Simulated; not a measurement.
# CaO (Fm-3m): Na_Ca, q = −1

Wanted: the geometry of Na_Ca at charge −1 in CaO (Fm-3m), and the states that it brings. We take a cell of 54 host atoms with 1 Ca taken out and 1 Na put in.

Calculated with an electronic-structure code; plane-wave PAW DFT, r2SCAN; relaxation and single points of a defect supercell at fixed charge in a uniform background.

**1. Starting point**

The cell holds 54 atoms: 26 Ca, 27 O and 1 Na. Cell: a = 10.173 Å, b = 10.173 Å, c = 10.173 Å, α = 60.0°, β = 60.0°, γ = 60.0°. It derives from CaO (space group Fm-3m). Nearest the centre at fractional (0.667, 0.667, 0.333): Na51 at 0.00 Å, O28 at 2.40 Å, O44 at 2.40 Å, O32 at 2.40 Å, O34 at 2.40 Å, O46 at 2.40 Å, O50 at 2.40 Å, Ca21 at 3.39 Å. The cell carries charge −1.

Screening for the image-charge correction: ε∞ = 3.85, ε0 = 16.67, computed on the host (DFPT, PBEsol, on the r2SCAN cell), and a cell off the functional's own equilibrium shifts the ionic part.

The cell's shortest repeat is 10.2 Å.

**2. Relaxing the atoms, r2SCAN**

Random displacements of about 0.05 Å break the site symmetry at the start, so that the relaxation can reach a distorted minimum if there is one. Forces are taken at one point at (¼, ¼, ¼). The cell holds 1 electron more than the neutral one, with a uniform background that keeps it neutral on the whole.

File qm1.relax/input.yaml:

```yaml
crystal:
  lattice:
    - [0.0, 7.19307716, 7.19307716]
    - [7.19307716, 0.0, 7.19307716]
    - [7.19307716, 7.19307716, 0.0]
  atoms:
    - { symbol: Ca, position: [0.0, 0.0, 0.0] }
    - { symbol: O, position: [0.16666667, 0.16666667, 0.16666667] }
    - { symbol: Ca, position: [0.0, 0.0, 0.33333333] }
    - { symbol: O, position: [0.16666667, 0.16666667, 0.5] }
    - { symbol: Ca, position: [0.0, 0.0, 0.66666667] }
    - { symbol: O, position: [0.16666667, 0.16666667, 0.83333333] }
    - { symbol: Ca, position: [0.0, 0.33333333, 0.0] }
    - { symbol: O, position: [0.16666667, 0.5, 0.16666667] }
    - { symbol: Ca, position: [0.0, 0.33333333, 0.33333333] }
    - { symbol: O, position: [0.16666667, 0.5, 0.5] }
    - { symbol: Ca, position: [0.0, 0.33333333, 0.66666667] }
    - { symbol: O, position: [0.16666667, 0.5, 0.83333333] }
    - { symbol: Ca, position: [0.0, 0.66666667, 0.0] }
    - { symbol: O, position: [0.16666667, 0.83333333, 0.16666667] }
    - { symbol: Ca, position: [0.0, 0.66666667, 0.33333333] }
    - { symbol: O, position: [0.16666667, 0.83333333, 0.5] }
    - { symbol: Ca, position: [0.0, 0.66666667, 0.66666667] }
    - { symbol: O, position: [0.16666667, 0.83333333, 0.83333333] }
    - { symbol: Ca, position: [0.33333333, 0.0, 0.0] }
    - { symbol: O, position: [0.5, 0.16666667, 0.16666667] }
    - { symbol: Ca, position: [0.33333333, 0.0, 0.33333333] }
    - { symbol: O, position: [0.5, 0.16666667, 0.5] }
    - { symbol: Ca, position: [0.33333333, 0.0, 0.66666667] }
    - { symbol: O, position: [0.5, 0.16666667, 0.83333333] }
    - { symbol: Ca, position: [0.33333333, 0.33333333, 0.0] }
    - { symbol: O, position: [0.5, 0.5, 0.16666667] }
    - { symbol: Ca, position: [0.33333333, 0.33333333, 0.33333333] }
    - { symbol: O, position: [0.5, 0.5, 0.5] }
    - { symbol: Ca, position: [0.33333333, 0.33333333, 0.66666667] }
    - { symbol: O, position: [0.5, 0.5, 0.83333333] }
    - { symbol: Ca, position: [0.33333333, 0.66666667, 0.0] }
    - { symbol: O, position: [0.5, 0.83333333, 0.16666667] }
    - { symbol: Ca, position: [0.33333333, 0.66666667, 0.33333333] }
    - { symbol: O, position: [0.5, 0.83333333, 0.5] }
    - { symbol: Ca, position: [0.33333333, 0.66666667, 0.66666667] }
    - { symbol: O, position: [0.5, 0.83333333, 0.83333333] }
    - { symbol: Ca, position: [0.66666667, 0.0, 0.0] }
    - { symbol: O, position: [0.83333333, 0.16666667, 0.16666667] }
    - { symbol: Ca, position: [0.66666667, 0.0, 0.33333333] }
    - { symbol: O, position: [0.83333333, 0.16666667, 0.5] }
    - { symbol: Ca, position: [0.66666667, 0.0, 0.66666667] }
    - { symbol: O, position: [0.83333333, 0.16666667, 0.83333333] }
    - { symbol: Ca, position: [0.66666667, 0.33333333, 0.0] }
    - { symbol: O, position: [0.83333333, 0.5, 0.16666667] }
    - { symbol: Ca, position: [0.66666667, 0.33333333, 0.33333333] }
    - { symbol: O, position: [0.83333333, 0.5, 0.5] }
    - { symbol: Ca, position: [0.66666667, 0.33333333, 0.66666667] }
    - { symbol: O, position: [0.83333333, 0.5, 0.83333333] }
    - { symbol: Ca, position: [0.66666667, 0.66666667, 0.0] }
    - { symbol: O, position: [0.83333333, 0.83333333, 0.16666667] }
    - { symbol: Na, position: [0.66666667, 0.66666667, 0.33333333] }
    - { symbol: O, position: [0.83333333, 0.83333333, 0.5] }
    - { symbol: Ca, position: [0.66666667, 0.66666667, 0.66666667] }
    - { symbol: O, position: [0.83333333, 0.83333333, 0.83333333] }
  host:
    repeats: [3, 3, 3]
    atoms:
      - { symbol: Ca, position: [0.0, 0.0, 0.0] }
      - { symbol: O, position: [0.5, 0.5, 0.5] }
total_charge: -1
basis:
  ecutwfc: 500
  xc_grid: 2
hamiltonian:
  xc: r2scan
  pseudopotentials: { kind: paw, paw: { folder: soft_1 } }
kpoints:
  mp_grid: { grid: [1, 1, 1], shift: [0.25, 0.25, 0.25] }
scf:
  occupations: { method: fixed }
  max_iter: 80
output:
  forces: true
  charged_corrections:
    epsilon: 3.85
    static_epsilon: 16.67
    defect_position: [0.666667, 0.666667, 0.333333]
relax:
  f_tol: 0.02
  max_steps: 80
  random_displacement: { amplitude: 0.05, seed: 2958 }
checkpoint:
  write: "../qm1.relax.run"
  compress: false
  write_wavefunctions: true
  write_every: 100000
```

Started as:

```sh
dft run input.yaml --threads 8 --pin off --max-ram 15073MiB --backend cpu --events-out ev --progress --plain --runs-dir out
```

Numbers of over 12 decimals in the logs are rounded to 6 here.

What it wrote:

```text
[... repeated set-up lines and file paths are left out, and long positions are rounded to six places ...]
Engine: dft, aarch64-unknown-linux-gnu
Pseudopotentials: kind: paw
Pseudopotential: Ca, paw, valence charge 10, recommended cutoff 500 eV (meta_gga), soft_1/Ca.paw
Pseudopotential: O, paw, valence charge 6, recommended cutoff 500 eV (meta_gga), soft_1/O.paw
Pseudopotential: Na, paw, valence charge 9, recommended cutoff 500 eV (meta_gga), soft_1/Na.paw
Functional definition: r2SCAN
  parameter k0 = 0.174
  parameter k1 = 0.065
  parameter a1 = 4.9479
  exchange = r2scan_x(k0 = k0, k1 = k1, a1 = a1)
  correlation = r2scan_c
Crystal: 54 atoms, lattice volume = 744.345 Å³
Basis set: ecut = 500 eV, 18883 PW (Γ), exchange–correlation on 150×150×150 points (8 copies of the dense FFT grid, shifted against one another)
Bands: 270, of which v1, the nominal top of the filled ones, is band 216 counted from 1 (215 counted from 0)
Symmetry: 1 space group operations
k-points: 1
Non-local potential: Ca, projectors of the file, l = 0: 3, l = 1: 2, l = 2: 2
Non-local potential: O, projectors of the file, l = 0: 2, l = 1: 2, l = 2: 1
Non-local potential: Na, projectors of the file, l = 0: 3, l = 1: 2, l = 2: 1
PAW form: soft (Blöchl's): semilocal exchange-correlation on the pseudo side does not see the compensation charge
PAW frozen core: Ca, regenerated for the run's functional (the file was generated under x = pbe(κ = 0.804, μ = 0.219515), c = pbe(β = 0.066725))
PAW frozen core: O, regenerated for the run's functional (the file was generated under x = pbe(κ = 0.804, μ = 0.219515), c = pbe(β = 0.066725))
PAW frozen core: Na, regenerated for the run's functional (the file was generated under x = pbe(κ = 0.804, μ = 0.219515), c = pbe(β = 0.066725))
PAW one-centre angular grid: Ca, 302 points (default); XC on 160 Gauss nodes
PAW one-centre angular grid: O, 302 points (default); XC on 160 Gauss nodes
PAW one-centre angular grid: Na, 302 points (default); XC on 317 of its mesh's 2451 points in the sphere
Initial density: superposition of atomic densities (chi_scale 0.1, normalization cell, long waves kept (reshape's long-wave potential 0.07 eV rms))
Initial wavefunctions: pseudopotential atomic-orbital guess
Functional: x = r2scan, c = r2scan; τ floored in thin density (d = 2e-4 eV/Å³)
SCF iter   1: F=—  HF=-64297.767721 eV  |F-HF|=—  |Δ(HF+E_count)|=         —  Δρ=8.80e-2  dr2=4.83e1  dr2_τ=1.14e0  ethr=3.10e-3  ⟨swp⟩=5.0  Hψ=827  notcnv=0  defer=54
preconditioner: auto → Resta (q_TF=auto, 2.492 Å⁻¹)  ε∞=3.1  [insulator: Δε(μ)=3.413 eV  Ē_g=18.442 eV  n_scr=180 (ndim 8)  ℏωp=26.5 eV  f_vac=0.000  ε∞_Penn≈3.1]
SCF iter   2: F=—  HF=-64293.743129 eV  |F-HF|=—  |Δ(HF+E_count)|=    4.02e0  Δρ=3.55e-2  dr2=1.04e1  dr2_τ=1.63e0  ethr=3.10e-3  ⟨swp⟩=3.0  Hψ=511  notcnv=0  defer=53
SCF iter   3: F=—  HF=-64293.437669 eV  |F-HF|=—  |Δ(HF+E_count)|=   3.05e-1  Δρ=1.77e-2  dr2=2.36e0  dr2_τ=1.56e-1  ethr=2.40e-3  ⟨swp⟩=3.0  Hψ=366  notcnv=0  defer=54
SCF iter   4: F=—  HF=-64294.405625 eV  |F-HF|=—  |Δ(HF+E_count)|=   9.68e-1  Δρ=4.02e-3  dr2=9.17e-2  dr2_τ=9.50e-3  ethr=5.46e-4  ⟨swp⟩=4.0  Hψ=491  notcnv=0  defer=51
SCF iter   5: F=—  HF=-64294.443596 eV  |F-HF|=—  |Δ(HF+E_count)|=   3.80e-2  Δρ=1.93e-3  dr2=2.16e-2  dr2_τ=2.65e-3  ethr=2.12e-5  ⟨swp⟩=3.0  Hψ=335  notcnv=0  defer=54
SCF iter   6: F=—  HF=-64294.439887 eV  |F-HF|=—  |Δ(HF+E_count)|=   3.71e-3  Δρ=4.21e-4  dr2=7.01e-4  dr2_τ=1.47e-4  ethr=4.99e-6  ⟨swp⟩=2.0  Hψ=403  notcnv=0  defer=52
SCF iter   7: F=—  HF=-64294.442306 eV  |F-HF|=—  |Δ(HF+E_count)|=   2.42e-3  Δρ=8.58e-5  dr2=3.32e-5  dr2_τ=4.08e-6  ethr=1.62e-7  ⟨swp⟩=2.0  Hψ=491  notcnv=0  defer=52
SCF iter   8: F=—  HF=-64294.442324 eV  |F-HF|=—  |Δ(HF+E_count)|=   1.86e-5  Δρ=4.66e-5  dr2=1.27e-5  dr2_τ=1.47e-6  ethr=2.31e-9  ⟨swp⟩=4.0  Hψ=813  notcnv=0
SCF iter   9: F=-64294.442322 eV  HF=-64294.442322 eV  |F-HF|=9.79e-9  |Δ(HF+E_count)|=   2.38e-6  Δρ=6.50e-6  dr2=2.85e-7  dr2_τ=2.75e-8  ethr=2.31e-9  ⟨swp⟩=4.0  Hψ=687  notcnv=0
SCF 1 converged in 9 iterations: F = -64294.442322 eV  dr2 = 2.85e-7
  greatest PAW one-centre occupation: 1.002 electrons in one spin orbital (limit 2), on the Na atom at site 50 (counted from 0), in its partial waves of l = 0
relax step   1: F+E_penalty+E_count = -64294.44232211 eV  Δ(F+E_penalty+E_count) = +0.000e0 eV  max|allowed force component| = 9.349e-1 eV/Å  Δτ_max = 0.0000 Å  (9 SCF iters, dr2 threshold 1.00e-5 eV, accepted)
[... the SCF cycles and remarks between the steps are left out from here to the last step ...]
relax step   2: F+E_penalty+E_count = -64294.26945378 eV  Δ(F+E_penalty+E_count) = +1.729e-1 eV  max|allowed force component| = 1.218e0 eV/Å  Δτ_max = 0.1415 Å  (7 SCF iters, dr2 threshold 5.46e-5 eV, rejected (line search))
relax step   3: F+E_penalty+E_count = -64295.17184712 eV  Δ(F+E_penalty+E_count) = -7.295e-1 eV  max|allowed force component| = 1.648e-1 eV/Å  Δτ_max = 0.0707 Å  (9 SCF iters, accepted)
relax step   4: F+E_penalty+E_count = -64295.19600498 eV  Δ(F+E_penalty+E_count) = -2.416e-2 eV  max|allowed force component| = 5.423e-3 eV/Å  Δτ_max = 0.0182 Å  (6 SCF iters, dr2 threshold 1.70e-6 eV, accepted)
iter 1 solved again at ethr=7.19e-11 eV; its pass at ethr=3.10e-3 eV (dr2=3.10e-7 eV) is discarded
SCF iter   1: F=—  HF=-64295.196005 eV  |F-HF|=—  |Δ(HF+E_count)|=         —  Δρ=8.44e-6  dr2=3.11e-7  dr2_τ=4.01e-8  ethr=7.19e-11  ⟨swp⟩=1.0  Hψ=656  notcnv=0  defer=48
SCF iter   2: F=—  HF=-64295.196005 eV  |F-HF|=—  |Δ(HF+E_count)|=   1.35e-7  Δρ=4.83e-6  dr2=1.14e-7  dr2_τ=1.54e-8  ethr=7.19e-11  ⟨swp⟩=2.0  Hψ=302  notcnv=0  defer=48
SCF iter   3: F=-64295.196005 eV  HF=-64295.196005 eV  |F-HF|=2.71e-8  |Δ(HF+E_count)|=   9.11e-8  Δρ=2.67e-6  dr2=4.35e-8  dr2_τ=5.42e-9  ethr=2.31e-11  ⟨swp⟩=4.0  Hψ=709  notcnv=0
SCF 5 converged in 3 iterations: F = -64295.196005 eV  dr2 = 4.35e-8
relax step   5: F+E_penalty+E_count = -64295.19600502 eV  Δ(F+E_penalty+E_count) = -4.168e-8 eV  max|allowed force component| = 5.424e-3 eV/Å  Δτ_max = 0.0000 Å  (3 SCF iters, accepted)
NSCF: frozen V_eff on 1 k-points
the band table was solved once a step of the walk had ended and its energy, with any forces and stress, was formed, with the checks that follow a solve (1238 applications of the Hamiltonian). They found nothing against the state; [...]
iter 1 solved again at ethr=1.00e-11 eV; its pass at ethr=3.10e-3 eV (dr2=4.33e-8 eV) is discarded
SCF iter   1: F=—  HF=-64295.196005 eV  |F-HF|=—  |Δ(HF+E_count)|=         —  Δρ=2.67e-6  dr2=4.35e-8  dr2_τ=5.43e-9  ethr=1.00e-11  ⟨swp⟩=1.0  Hψ=751  notcnv=0
SCF iter   2: F=-64295.196005 eV  HF=-64295.196005 eV  |F-HF|=6.98e-10  |Δ(HF+E_count)|=   5.78e-9  Δρ=8.09e-7  dr2=4.98e-9  dr2_τ=1.41e-9  ethr=1.00e-11  ⟨swp⟩=3.0  Hψ=597  notcnv=0
SCF 6 converged in 2 iterations: F = -64295.196005 eV  dr2 = 4.98e-9
NSCF: frozen V_eff on 1 k-points
the band table was solved once a step of the walk had ended and its energy, with any forces and stress, was formed, with the checks that follow a solve (875 applications of the Hamiltonian). They found nothing against the state; [...]
SCF converged after 2 iterations
Free energy (F): -64295.196005 eV
Harris-Foulkes:  -64295.196005 eV  (|F-HF|=6.98e-10)
Internal energy: -64295.196005 eV  (E = F + TS)
E sigma→0 (E₀):  -64295.196005 eV
Fermi energy:    7.203871 eV
--- Per-component energies (eV) ---
  E_band       = -3172.145637
  E_kinetic    = 11392.682650
  E_local      = -24794.390025  (includes V_loc(G=0)·N_el)
  E_nonlocal   = 4008.030803
  E_hartree    = 8235.139240
  E_xc         = -5320.223024
  E_vxc        = -7579.816467  (∫ρ·V_xc dr)
  E_paw        = -27394.912521  (= ΣΔE_a)
  E_vpaw       = -3136.246357  (= ΣTr[D̂ρ^β])
  E_aug_tail   = 0.007315  (compensation charges beyond the density's cutoff)
  E_vtau       = 467.307236  (kinetic-family band-sum trace: ∫τ·v_τ [+ j·A + Jᵃ·Aᵃ] dr)
  E_ewald      = -30414.904461
  E_core_change = -6.625982  (= ΣΔE_core)
  E_smearing   = -0.000000  (= −TS)
  E_closure    = -0.000000  (closes the sum)
  E_deformation_potential = -19.044072  (in the stress; not in F)
  Σ components = -64295.196005   (vs F -64295.196005, Δ=0.00e0)
--- Forces (eV/Å), atoms counted from 1 ---
  atom   1  Ca     0.00267509     0.00040275    -0.00088669
  atom   2  O      0.00154095     0.00031520    -0.00036128
  [... 25 atoms left out ...]
  atom  28  O     -0.00189504    -0.00225949    -0.00180907
  [... 3 atoms left out ...]
  atom  32  O     -0.00369410    -0.00220862    -0.00219243
  atom  33  Ca     0.00419736     0.00201440     0.00112466
  atom  34  O      0.00316266     0.00404785     0.00240642
  atom  35  Ca     0.00213198     0.00042378    -0.00013591
  [... 8 atoms left out ...]
  atom  44  O      0.00004174    -0.00537869    -0.00509407
  atom  45  Ca     0.00120390     0.00054994     0.00359622
  atom  46  O      0.00504689    -0.00043228     0.00176416
  [... 3 atoms left out ...]
  atom  50  O      0.00515737     0.00111980     0.00024245
  atom  51  Na     0.00085762     0.00032838     0.00073049
  [... 3 atoms left out ...]
  max |Σ_I F_I| component: 6.74e-2 eV/Å
--- Charged-cell corrections in eV (Makov–Payne, q = -1.000 e, ε = 16.670) ---
  F (periodic)     = -64295.196005  (uncorrected; the corrections below are reported, never added to it)
  E_corr1          = +0.137647  (monopole, q²α_M/2εL)
  F Makov-Payne    = -64295.058358  (F + E_corr1; no measured alignment; for a localised charge, not one spread in a band: unchecked)
  no potential alignment in this run, which stands beside a crystal: run the host's input off dft write-host-input, and read the two finished runs by dft place-levels (neither reads a slab, a wire or a sheet, whose cell leaves a vacuum)
--- Band table (eV) ---
  k-point 0: bands = ["-44.0400", "-31.8493", "-31.8286", "-31.8009", [... 262 left out ...] "15.6534", "15.6837", "15.6841", "15.6868"]
--- Relaxed structure (5 steps of the walk, 4 accepted, 0 SCFs on fresh bases) ---
  F+E_penalty+E_count = -64295.19600502 eV   max|allowed force component| = 5.424e-3 eV/Å
  atoms:
    - { symbol: Ca, position: [-0.000590, 0.000585, 0.000599] }
    - { symbol: O, position: [0.166030, 0.167189, 0.167697] }
    [... 25 atoms left out ...]
    - { symbol: O, position: [0.493624, 0.494749, 0.506391] }
    [... 3 atoms left out ...]
    - { symbol: O, position: [0.493572, 0.839620, 0.161582] }
    - { symbol: Ca, position: [0.336193, 0.667205, 0.333992] }
    - { symbol: O, position: [0.493613, 0.839647, 0.506415] }
    - { symbol: Ca, position: [0.336185, 0.667201, 0.663839] }
    [... 8 atoms left out ...]
    - { symbol: O, position: [0.838524, 0.494721, 0.161530] }
    - { symbol: Ca, position: [0.666025, 0.337319, 0.334020] }
    - { symbol: O, position: [0.838509, 0.494777, 0.506425] }
    [... 3 atoms left out ...]
    - { symbol: O, position: [0.838537, 0.839617, 0.161558] }
    - { symbol: Na, position: [0.666043, 0.667164, 0.333966] }
    [... 3 atoms left out ...]
```

Wall time 80 s (8 threads of Arm Neoverse N1, shared host); peak memory 2 GiB.

Step by step:

| step | energy less that of the first step (eV) | largest force component (eV/Å) |
| --- | --- | --- |
| 1 | 0.0000 | 0.9349 |
| 2 | 0.1729 | 1.2183 |
| 3 | -0.7295 | 0.1648 |
| 4 | -0.7537 | 0.0054 |
| 5 | -0.7537 | 0.0054 |

Relaxation step 2 was tried and not accepted.

The atoms that moved most (Å, from the sites as typed, ahead of the random displacement, the mean shift of all atoms taken out):

| atom | dx | dy | dz | length |
| --- | --- | --- | --- | --- |
| O44 | -0.084 | 0.000 | 0.000 | 0.084 |
| O50 | 0.000 | 0.000 | 0.083 | 0.083 |
| O46 | 0.000 | 0.083 | 0.000 | 0.083 |
| O32 | 0.000 | -0.083 | 0.000 | 0.083 |
| O28 | -0.001 | 0.000 | -0.083 | 0.083 |
| O34 | 0.083 | 0.000 | 0.000 | 0.083 |
| Ca15 | 0.000 | -0.025 | -0.025 | 0.036 |
| Ca39 | -0.025 | 0.000 | -0.025 | 0.036 |

The largest force component ends at 0.0054 eV/Å, within the tolerance of 0.02 eV/Å. The energy fell by 0.75 eV, counted from the randomly displaced start.

Neighbours of Na51 at the end:

| atom | distance (Å) |
| --- | --- |
| O28 | 2.480 |
| O32 | 2.481 |
| O44 | 2.481 |
| O46 | 2.481 |
| O34 | 2.481 |
| O50 | 2.481 |
| Ca33 | 3.355 |
| Ca49 | 3.355 |
| Ca45 | 3.355 |
| Ca9 | 3.355 |
| Ca15 | 3.355 |
| Ca13 | 3.355 |
| Ca37 | 3.355 |
| Ca47 | 3.356 |
| Ca35 | 3.356 |
| Ca39 | 3.356 |

(Part 1 of 2 ends here.)

[Logs are printed without paths, hosts, clocks, repeated set-up lines and the standing remarks that a program may print on its own settings, such as how far it seeks lower states.]

[Hosts, paths, dates, database ids (printed as entryN), source tags and the programs' standing remarks are cut or masked in the printed files.]

[A defect's name tells the site on which it was built; relaxed atoms can leave that site.]

[For some hosts the program warned that the k-mesh of the response run may be too coarse for force constants and the static dielectric constant; such warnings are not shown here.]
